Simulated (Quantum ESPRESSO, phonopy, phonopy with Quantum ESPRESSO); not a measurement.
# Grüneisen parameters and expansion of BeS (F-43m), part 2 of 2

Which modes of BeS drive its thermal expansion?

Experimental results on record:
- heat capacity C_P per formula unit 34.2 J/mol/K and bulk modulus 105 GPa near room temperature (given in “High-Throughput Prediction of Finite-Temperature Properties using the Quasi-Harmonic Approximation”, 2016, arXiv:1603.06924)

Quantum ESPRESSO 7.5; DFT LDA, scalar-relativistic, plane waves, PseudoDojo norm-conserving pseudopotentials.

So far. Step 16 (Phonons, V/V0 0.985): No mode is imaginary beyond numerical noise along the path. The highest zone-centre mode (no LO–TO term) moved by +2.2 % for a volume change of -1.5 %. Step 16 (Phonons, V/V0 0.985): The time given is that of the 2 pw.x runs on displaced cells behind this step.

The database entry behind the starting cell differs from later determinations by our own check (0.1 to 0.3 % short, probably kX units), so it need not match the best structure at ambient conditions.

### 17. Self-consistent run, V/V0 1.03

This step: DFT LDA, scalar-relativistic, plane waves, PseudoDojo norm-conserving pseudopotentials (Quantum ESPRESSO 7.5).

System of this step: BeS. Symmetry: F-43m, No. 216, cubic system. Conventional cell: a = 4.843 Å, b = 4.843 Å, c = 4.843 Å, α = 90.00°, β = 90.00°, γ = 90.00°. Nearest to Be lie 4 S at 2.10 Å. Nearest to S lie 4 Be at 2.10 Å. Farther neighbours and most contacts between anions are not listed.

Input file scf.in:

```
 &control
    calculation='scf',
    prefix='x',
    outdir='./tmp',
    pseudo_dir='./pseudo',
    tprnfor=.true.,
    tstress=.true.,
 /
 &system
    ibrav=0,
    nat=2,
    ntyp=2,
    ecutwfc=88.0,
    occupations='fixed',
    nbnd=7,
 /
 &electrons
    conv_thr=1.0d-12,
    mixing_beta=0.7,
    electron_maxstep=100,
 /
ATOMIC_SPECIES
 Be      9.0122  Be.upf
 S      32.0600  S.upf
CELL_PARAMETERS angstrom
     0.000000000    2.421617843    2.421617843
     2.421617843    0.000000000    2.421617843
     2.421617843    2.421617843    0.000000000
ATOMIC_POSITIONS crystal
 Be     0.000000000   0.000000000   0.000000000
 S      0.250000000   0.250000000   0.250000000
K_POINTS automatic
 8 8 8 0 0 0
```

Run with:

```
> OMP_NUM_THREADS=1 mpirun -n 8 pw.x -nk 8 -in scf.in > scf.out
```

Run time: 2.9 s. Hardware: 8 MPI ranks of Arm Neoverse V1, shared host.

The run ends at a pressure of -2.86 GPa.

### 18. Zone-centre response

Input file ph.in:

```
phonons
 &inputph
    prefix='x',
    outdir='./tmp',
    fildyn='x.dyn',
    tr2_ph=1.0d-18,
    epsil=.true.,
 /
0.000000000 0.000000000 0.000000000
```

scf.in is that of step 17.

Run with:

```
> OMP_NUM_THREADS=1 mpirun -n 8 ph.x -nk 8 -in ph.in > ph.out
```

Wall time 30 s (8 MPI ranks).

ε∞:

```
5.41 0.00 0.00
0.00 5.41 0.00
0.00 0.00 5.41
```

The Born charges sum to zero within 0.0085 e; the rest is removed before use. Acoustic frequencies in this log differ from zero by the error of the sum rule, which ph.x does not impose.

### 19. A displaced supercell

System of this step: BeS. The structure is monoclinic, space group Cm (No. 8). Conventional cell: a = 11.863 Å, b = 6.849 Å, c = 6.849 Å, α = 90.00°, β = 125.26°, γ = 90.00°. Nearest to Be lie 4 S at 2.08 to 2.11 Å. Nearest to Be lie 4 S at 2.10 Å. Be has 4 S at 2.10 Å nearest. Nearest to Be lie 4 S at 2.10 Å. Farther neighbours and most contacts between anions are not listed.

Input file disp-00001.in:

```
 &control
    calculation='scf',
    prefix='x',
    outdir='./tmp',
    pseudo_dir='./pseudo',
    tprnfor=.true.,
    disk_io='none',
 /
 &system
    ibrav=0,
    nat=16,
    ntyp=2,
    ecutwfc=88.0,
    occupations='fixed',
    nbnd=42,
 /
 &electrons
    conv_thr=1.0d-11,
    mixing_beta=0.7,
    electron_maxstep=100,
 /
ATOMIC_SPECIES
 Be      9.0122  Be.upf
 S      32.0600  S.upf
CELL_PARAMETERS angstrom
     0.000000000    4.843235687    4.843235687
     4.843235687    0.000000000    4.843235687
     4.843235687    4.843235687    0.000000000
ATOMIC_POSITIONS crystal
 Be     0.002919977   0.000000000   0.000000000
 Be     0.500000000   0.000000000   0.000000000
 Be     0.000000000   0.500000000   0.000000000
 Be     0.500000000   0.500000000   0.000000000
 Be     0.000000000   0.000000000   0.500000000
 Be     0.500000000   0.000000000   0.500000000
 Be     0.000000000   0.500000000   0.500000000
 Be     0.500000000   0.500000000   0.500000000
 S      0.125000000   0.125000000   0.125000000
 S      0.625000000   0.125000000   0.125000000
 S      0.125000000   0.625000000   0.125000000
 S      0.625000000   0.625000000   0.125000000
 S      0.125000000   0.125000000   0.625000000
 S      0.625000000   0.125000000   0.625000000
 S      0.125000000   0.625000000   0.625000000
 S      0.625000000   0.625000000   0.625000000
K_POINTS automatic
 3 3 3 0 0 0
```

Run with:

```
> OMP_NUM_THREADS=1 mpirun -n 4 pw.x -nk 4 -in disp-00001.in > disp-00001.out
```

It took 1.8 min on 4 MPI ranks.

### 20. Lattice dynamics at this volume, V/V0 1.03

This step: DFT LDA, scalar-relativistic, plane waves, PseudoDojo norm-conserving pseudopotentials (phonopy with Quantum ESPRESSO 4.10.0 / 7.5).

The job ended after 1.8 min (8 threads; 15 min of CPU time).

Phonopy, LO-TO term from ph.x's tensors. The phonon branches at the labelled points (cm⁻¹):

| point | branch 1 | branch 2 | branch 3 | branch 4 | branch 5 | branch 6 |
| --- | --- | --- | --- | --- | --- | --- |
| Γ | 0 | 0 | 0 | 569 | 569 | 661 |
| halfway | 155 | 155 | 256 | 543 | 543 | 660 |
| X | 231 | 231 | 366 | 512 | 512 | 656 |
| halfway | 227 | 251 | 359 | 516 | 520 | 645 |
| U | 214 | 287 | 341 | 525 | 538 | 618 |
| jump to K | 214 | 287 | 341 | 525 | 538 | 618 |
| halfway | 131 | 192 | 264 | 556 | 559 | 629 |
| Γ | 0 | 0 | 0 | 569 | 569 | 661 |
| halfway | 114 | 114 | 249 | 560 | 560 | 640 |
| L | 163 | 163 | 364 | 549 | 549 | 611 |
| halfway | 195 | 246 | 348 | 536 | 565 | 594 |
| W | 262 | 266 | 335 | 518 | 570 | 592 |
| halfway | 246 | 247 | 352 | 515 | 530 | 634 |
| X | 231 | 231 | 366 | 512 | 512 | 656 |

No mode is imaginary beyond numerical noise along the path. The highest zone-centre mode (no LO–TO term) moved by -4.2 % for a volume change of +3.0 %.

The time given is that of the 2 pw.x runs on displaced cells behind this step.

### 21. Ground state at this cell, V/V0 0.97

This step: DFT LDA, scalar-relativistic, plane waves, PseudoDojo norm-conserving pseudopotentials (Quantum ESPRESSO 7.5).

System of this step: BeS. Symmetry: F-43m, No. 216, cubic system. The conventional cell has a = 4.747 Å, b = 4.747 Å, c = 4.747 Å, α = 90.00°, β = 90.00°, γ = 90.00°. Be has 4 S at 2.06 Å nearest. S has 4 Be at 2.06 Å nearest. Farther neighbours and most contacts between anions are not listed.

scf.in, as its differences from that of step 18:

```diff
@@ -25,5 +25,5 @@
 CELL_PARAMETERS angstrom
-     0.000000000    2.421617843    2.421617843
-     2.421617843    0.000000000    2.421617843
-     2.421617843    2.421617843    0.000000000
+     0.000000000    2.373652348    2.373652348
+     2.373652348    0.000000000    2.373652348
+     2.373652348    2.373652348    0.000000000
 ATOMIC_POSITIONS crystal
```

Run with:

```
> OMP_NUM_THREADS=1 mpirun -n 8 pw.x -nk 8 -in scf.in > scf.out
```

Run time: 2.6 s. Hardware: 8 MPI ranks; 20 s of CPU time.

The run ends at a pressure of 3.29 GPa.

### 22. Born charges and dielectric tensor

ph.in is that of step 18.

scf.in is that of step 21.

Run with:

```
> OMP_NUM_THREADS=1 mpirun -n 8 ph.x -nk 8 -in ph.in > ph.out
```

Wall time 29 s (8 MPI ranks).

The Born charges sum to zero within 0.0097 e; the rest is removed before use. Acoustic frequencies in this log differ from zero by the error of the sum rule, which ph.x does not impose.

### 23. A displaced supercell

System of this step: BeS. Symmetry: Cm, No. 8, monoclinic system. The conventional cell has a = 11.628 Å, b = 6.714 Å, c = 6.714 Å, α = 90.00°, β = 125.26°, γ = 90.00°. Be has 4 S at 2.04 to 2.07 Å nearest. Nearest to Be lie 4 S at 2.06 Å. Be has 4 S at 2.06 Å nearest. Be has 4 S at 2.06 Å nearest. Farther neighbours and most contacts between anions are not listed.

disp-00001.in, as its differences from that of step 19:

```diff
@@ -25,7 +25,7 @@
 CELL_PARAMETERS angstrom
-     0.000000000    4.843235687    4.843235687
-     4.843235687    0.000000000    4.843235687
-     4.843235687    4.843235687    0.000000000
+     0.000000000    4.747304695    4.747304695
+     4.747304695    0.000000000    4.747304695
+     4.747304695    4.747304695    0.000000000
 ATOMIC_POSITIONS crystal
- Be     0.002919977   0.000000000   0.000000000
+ Be     0.002978982   0.000000000   0.000000000
  Be     0.500000000   0.000000000   0.000000000
```

Run with:

```
> OMP_NUM_THREADS=1 mpirun -n 4 pw.x -nk 4 -in disp-00001.in > disp-00001.out
```

It took 1.8 min on 4 MPI ranks; 7.3 min of CPU time.

### 24. Phonons, V/V0 0.97

This step: DFT LDA, scalar-relativistic, plane waves, PseudoDojo norm-conserving pseudopotentials (phonopy with Quantum ESPRESSO 4.10.0 / 7.5).

The job ended after 1.8 min (8 threads; 15 min of CPU time).

No mode is imaginary beyond numerical noise along the path. The highest zone-centre mode (no LO–TO term) moved by +4.4 % for a volume change of -3.0 %.

The time given is that of the 2 pw.x runs on displaced cells behind this step.

### 25. Self-consistent run, V/V0 1.05

This step: DFT LDA, scalar-relativistic, plane waves, PseudoDojo norm-conserving pseudopotentials (Quantum ESPRESSO 7.5).

System of this step: BeS. Symmetry: F-43m, No. 216, cubic system. Conventional cell: a = 4.874 Å, b = 4.874 Å, c = 4.874 Å, α = 90.00°, β = 90.00°, γ = 90.00°. Nearest to Be lie 4 S at 2.11 Å. S has 4 Be at 2.11 Å nearest. Farther neighbours and most contacts between anions are not listed.

scf.in, as its differences from that of step 22:

```diff
@@ -25,5 +25,5 @@
 CELL_PARAMETERS angstrom
-     0.000000000    2.373652348    2.373652348
-     2.373652348    0.000000000    2.373652348
-     2.373652348    2.373652348    0.000000000
+     0.000000000    2.437191376    2.437191376
+     2.437191376    0.000000000    2.437191376
+     2.437191376    2.437191376    0.000000000
 ATOMIC_POSITIONS crystal
```

Run with:

```
> OMP_NUM_THREADS=1 mpirun -n 8 pw.x -nk 8 -in scf.in > scf.out
```

Run time: 2.8 s. Hardware: 8 MPI ranks.

The run ends at a pressure of -4.55 GPa.

### 26. Zone-centre response

ph.in is that of step 22.

scf.in is that of step 25.

Run with:

```
> OMP_NUM_THREADS=1 mpirun -n 8 ph.x -nk 8 -in ph.in > ph.out
```

Run time: 30 s. Hardware: 8 MPI ranks; 3.9 min of CPU time.

ε∞:

```
5.38 0.00 0.00
0.00 5.38 0.00
0.00 0.00 5.38
```

The Born charges sum to zero within 0.0081 e; the rest is removed before use. Acoustic frequencies in this log differ from zero by the error of the sum rule, which ph.x does not impose.

### 27. Forces on a displaced cell

System of this step: BeS. Symmetry: Cm, No. 8, monoclinic system. The conventional cell has a = 11.940 Å, b = 6.893 Å, c = 6.893 Å, α = 90.00°, β = 125.26°, γ = 90.00°. Nearest to Be lie 4 S at 2.09 to 2.13 Å. Be has 4 S at 2.11 Å nearest. Nearest to Be lie 4 S at 2.11 Å. Nearest to Be lie 4 S at 2.11 Å. Farther neighbours and most contacts between anions are not listed.

disp-00001.in, as its differences from that of step 23:

```diff
@@ -25,7 +25,7 @@
 CELL_PARAMETERS angstrom
-     0.000000000    4.747304695    4.747304695
-     4.747304695    0.000000000    4.747304695
-     4.747304695    4.747304695    0.000000000
+     0.000000000    4.874382753    4.874382753
+     4.874382753    0.000000000    4.874382753
+     4.874382753    4.874382753    0.000000000
 ATOMIC_POSITIONS crystal
- Be     0.002978982   0.000000000   0.000000000
+ Be     0.002901318   0.000000000   0.000000000
  Be     0.500000000   0.000000000   0.000000000
```

Run with:

```
> OMP_NUM_THREADS=1 mpirun -n 4 pw.x -nk 4 -in disp-00001.in > disp-00001.out
```

Wall time 2.1 min (4 MPI ranks); 8.3 min of CPU time.

### 28. Lattice dynamics at this volume, V/V0 1.05

This step: DFT LDA, scalar-relativistic, plane waves, PseudoDojo norm-conserving pseudopotentials (phonopy with Quantum ESPRESSO 4.10.0 / 7.5).

The job ended after 2.1 min (8 threads; 16 min of CPU time).

Phonopy, LO-TO term from ph.x's tensors. Phonon branches along the path, in cm⁻¹:

| point | branch 1 | branch 2 | branch 3 | branch 4 | branch 5 | branch 6 |
| --- | --- | --- | --- | --- | --- | --- |
| Γ | 0 | 0 | 0 | 553 | 553 | 649 |
| halfway | 155 | 155 | 251 | 526 | 526 | 648 |
| X | 232 | 232 | 358 | 493 | 493 | 644 |
| halfway | 228 | 251 | 351 | 497 | 501 | 633 |
| U | 215 | 286 | 334 | 507 | 522 | 604 |
| jump to K | 215 | 286 | 334 | 507 | 522 | 604 |
| halfway | 132 | 190 | 259 | 539 | 542 | 616 |
| Γ | 0 | 0 | 0 | 553 | 553 | 649 |
| halfway | 114 | 114 | 244 | 543 | 543 | 627 |
| L | 164 | 164 | 357 | 532 | 532 | 598 |
| halfway | 196 | 244 | 342 | 518 | 549 | 580 |
| W | 260 | 266 | 328 | 499 | 556 | 575 |
| halfway | 246 | 247 | 345 | 496 | 513 | 622 |
| X | 232 | 232 | 358 | 493 | 493 | 644 |

No mode is imaginary beyond numerical noise along the path. The highest zone-centre mode (no LO–TO term) moved by -6.8 % for a volume change of +5.0 %.

The time given is that of the 2 pw.x runs on displaced cells behind this step.

### 29. Mode Grüneisen parameters

This step: DFT LDA, scalar-relativistic, plane waves, PseudoDojo norm-conserving pseudopotentials (phonopy 4.10.0).

Numbers from this step:

| Item | Value |
| --- | --- |
| share of modes with a negative Grüneisen parameter | 0.207 |

Mean Grüneisen, by row:

| T (K) | heat-capacity-weighted mean | root mean square |
| --- | --- | --- |
| 50 | -0.067 | 0.331 |
| 100 | 0.138 | 0.531 |
| 200 | 0.536 | 0.89 |
| 300 | 0.702 | 1.012 |
| 500 | 0.802 | 1.079 |
| 800 | 0.838 | 1.102 |

Mean mode Grueneisen parameter against wavenumber:

| wavenumber (cm⁻¹) | mean mode Grueneisen parameter |
| --- | --- |
| 11 | - |
| 34 | -0.232 |
| 57 | 4.4e-4 |
| 80 | -0.136 |
| 102 | -0.13 |
| 125 | -0.0941 |
| 148 | -0.104 |
| 170 | -0.152 |
| 193 | -0.112 |
| 216 | -0.0192 |
| 238 | 0.151 |
| 261 | 0.295 |
| 284 | 0.396 |
| 307 | 0.942 |
| 329 | 0.979 |
| 352 | 1.01 |
| 375 | 1 |
| 398 | - |
| 420 | - |
| 443 | - |
| 466 | - |
| 488 | - |
| 511 | - |
| 534 | 1.84 |
| 556 | 1.71 |
| 579 | 1.52 |
| 602 | 1.37 |
| 625 | 1.25 |
| 647 | 1.1 |
| 670 | 1.01 |

Volume series, by row:

| V/V0 | V (Å³/atom) | pressure (GPa) | E - E0 (meV/atom) | gap (eV) | zero-point energy (meV/atom) | lowest on the path (cm⁻¹) | highest at Gamma without the LO-TO term (cm⁻¹) |
| --- | --- | --- | --- | --- | --- | --- | --- |
| 0.97 | 13.37 | 3.287 | 4.166 | 2.76 | 80.33 | 0 | 620 |
| 0.985 | 13.58 | 1.58 | 1.02 | 2.796 | 78.97 | 0 | 606.8 |
| 1 | 13.79 | -0.008 | 0 | 2.831 | 77.62 | 0 | 593.9 |
| 1.015 | 13.99 | -1.487 | 0.96 | 2.864 | 76.31 | 0 | 581.4 |
| 1.03 | 14.2 | -2.864 | 3.761 | 2.895 | 75.03 | 0 | 569.1 |
| 1.05 | 14.48 | -4.553 | 10.14 | 2.935 | 73.36 | 0 | 553.3 |

Optical frequency at Gamma without the LO-TO term, mode 4 against V/V0:

| V/V0 | optical frequency at Gamma without the LO-TO term, mode 4 (cm⁻¹) |
| --- | --- |
| 0.9700 | 620 |
| 0.9850 | 607 |
| 1.0000 | 594 |
| 1.0150 | 581 |
| 1.0300 | 569 |
| 1.0500 | 553 |

Grüneisen at points, by row:

| point | branch | frequency (cm⁻¹) | mode Grüneisen parameter |
| --- | --- | --- | --- |
| Γ | 4 | 593.9 | 1.43 |
| Γ | 6 | 680.7 | 0.97 |
| X | 1 | 229.2 | -0.3 |
| X | 3 | 377.4 | 1.07 |
| X | 4 | 541.9 | 1.85 |
| X | 6 | 675.4 | 0.97 |
| U | 1 | 212.4 | -0.3 |
| U | 2 | 288.1 | 0.1 |
| U | 3 | 352.9 | 1.11 |
| U | 4 | 553.9 | 1.76 |
| U | 5 | 564.4 | 1.57 |
| U | 6 | 639.3 | 1.17 |
| K | 1 | 212.4 | -0.3 |
| K | 2 | 288.1 | 0.1 |
| K | 3 | 352.9 | 1.11 |
| K | 4 | 553.9 | 1.76 |
| K | 5 | 564.4 | 1.57 |
| K | 6 | 639.3 | 1.17 |
| L | 1 | 161.9 | -0.34 |
| L | 3 | 374.7 | 0.95 |
| L | 4 | 576.4 | 1.6 |
| L | 6 | 631.1 | 1.11 |
| W | 1 | 262.3 | 0.07 |
| W | 2 | 265.5 | -0.05 |
| W | 3 | 346.5 | 1.15 |
| W | 4 | 547.5 | 1.83 |
| W | 5 | 590.9 | 1.22 |
| W | 6 | 617.2 | 1.42 |

### 30. Quasi-harmonic fit by phonopy

This step gave:

```yaml
volume_expansion_coefficient_at_300_k: 15.68 1e-6/K
isothermal_bulk_modulus_at_300_k: 98.24 GPa
c_p_at_300_k: 17.89 J/mol-atom/K
grueneisen_parameter_at_300_k: 0.726
```

Energy (each curve on its own zero) against volume; values in meV/atom:

| volume (Å³/atom) | static | F at 0 K | F at 300 K | F at 900 K |
| --- | --- | --- | --- | --- |
| 13.374 | 4.17 | 7.56 | 8.09 | 12.3 |
| 13.581 | 1.02 | 3.05 | 3.39 | 6.03 |
| 13.787 | 0 | 0.69 | 0.83 | 1.82 |
| 13.994 | 0.96 | 0.34 | 0.26 | -0.44 |
| 14.201 | 3.76 | 1.86 | 1.55 | -0.87 |
| 14.477 | 10.1 | 6.57 | 5.92 | 1.17 |

Phonopy-qha, vinet fit of F(V) at each temperature; no electronic free energy. Qha vinet, by row:

| T (K) | fitted volume (Å³/atom) | alpha_V (1e-6/K) | B_T (GPa) | C_P (J/mol-atom/K) | Grueneisen |
| --- | --- | --- | --- | --- | --- |
| 100 | 13.93 | 1.24 | 99.64 | 5.586 | 0.1844 |
| 150 | 13.93 | 4.65 | 99.45 | 9.633 | 0.4016 |
| 200 | 13.93 | 8.86 | 99.13 | 13.11 | 0.5625 |
| 250 | 13.94 | 12.66 | 98.71 | 15.84 | 0.6632 |
| 300 | 13.95 | 15.68 | 98.24 | 17.89 | 0.7258 |
| 350 | 13.96 | 18.02 | 97.73 | 19.41 | 0.7664 |
| 400 | 13.98 | 19.82 | 97.2 | 20.55 | 0.7942 |
| 450 | 13.99 | 21.23 | 96.65 | 21.41 | 0.814 |
| 500 | 14.01 | 22.37 | 96.09 | 22.08 | 0.8289 |
| 550 | 14.02 | 23.29 | 95.53 | 22.61 | 0.8404 |
| 600 | 14.04 | 24.07 | 94.96 | 23.03 | 0.8497 |
| 650 | 14.06 | 24.73 | 94.39 | 23.37 | 0.8573 |
| 700 | 14.07 | 25.31 | 93.81 | 23.66 | 0.8638 |
| 750 | 14.09 | 25.83 | 93.23 | 23.91 | 0.8694 |
| 800 | 14.11 | 26.3 | 92.65 | 24.11 | 0.8744 |
| 850 | 14.13 | 26.72 | 92.06 | 24.3 | 0.8789 |

The volume expansion coefficient, phonopy-qha, Vinet by temperature:

| temperature (K) | volume expansion coefficient, phonopy-qha, Vinet (1e-6/K) |
| --- | --- |
| 75 | 0.33 |
| 100 | 1.24 |
| 125 | 2.73 |
| 150 | 4.65 |
| 175 | 6.75 |
| 200 | 8.86 |
| 225 | 10.8 |
| 250 | 12.7 |
| 275 | 14.3 |
| 300 | 15.7 |
| 325 | 16.9 |
| 350 | 18.0 |
| 375 | 19.0 |
| 400 | 19.8 |
| 425 | 20.6 |
| 450 | 21.2 |
| 475 | 21.8 |
| 500 | 22.4 |
| 525 | 22.9 |
| 550 | 23.3 |
| 575 | 23.7 |
| 600 | 24.1 |
| 625 | 24.4 |
| 650 | 24.7 |
| 675 | 25.0 |
| 700 | 25.3 |
| 725 | 25.6 |
| 750 | 25.8 |
| 775 | 26.1 |
| 800 | 26.3 |
| 825 | 26.5 |
| 850 | 26.7 |
| 875 | 26.9 |

The fit gives a volume expansion of 15.7 × 10⁻⁶/K at 300 K.

### 31. Results

```yaml
volume_expansion_coefficient_at_300_k: 15.68 1e-6/K
isothermal_bulk_modulus_at_300_k: 98.24 GPa
c_p_at_300_k: 17.89 J/mol-atom/K
grueneisen_parameter_at_300_k: 0.726
mean_mode_grueneisen_parameter_at_300_k: 0.702
```

In words: Near room temperature BeS expands by 15.7 × 10⁻⁶/K in volume by LDA, with C_P = 17.9 J/(mol K) per mole of atoms and B_T = 98.2 GPa. The q-mesh is coarse, and the expansion can converge slowly with it. C_P at room temperature is 72 % of the classical 3R an atom, so the stiffest modes are still partly frozen out. A measured bulk modulus near room temperature is 105 GPa (arXiv:1603.06924); the calculated 98.2 GPa differs by -6 %. The table does not say whether its value is isothermal or adiabatic. A measured heat capacity per formula unit near room temperature is 34.2 J/mol/K (arXiv:1603.06924); the calculated 35.8 J/mol/K differs by +5 %. The heat-capacity-weighted Grüneisen parameter goes from -0.067 at 50 K to 0.838 at 800 K; 21 % of the modes stiffen on expansion. Weighting γ by the density of states and each mode's heat capacity at 300 K, the lowest third of the frequency range (cuts at 230 and 460 cm⁻¹) pulls the cell inward, while the rest pushes it outward. Among the labelled points γ is largest for branch 4 at X (542 cm⁻¹, 1.9) and most negative for branch 1 at L (162 cm⁻¹, -0.34). The supercell is small: only its own wavevectors are exact, and branches between them are interpolated and can be misplaced.

[Logs are printed without paths, hosts, clocks, repeated set-up lines and the standing remarks that a program may print on its own settings, such as how far it seeks lower states.]

[Hosts, paths, dates, database ids (printed as entryN), source tags and the programs' standing remarks are cut or masked in the printed files.]

[A step with changed settings may run another functional than the one named; its input shows which.]

[Of the runs on displaced cells, only some may be shown.]
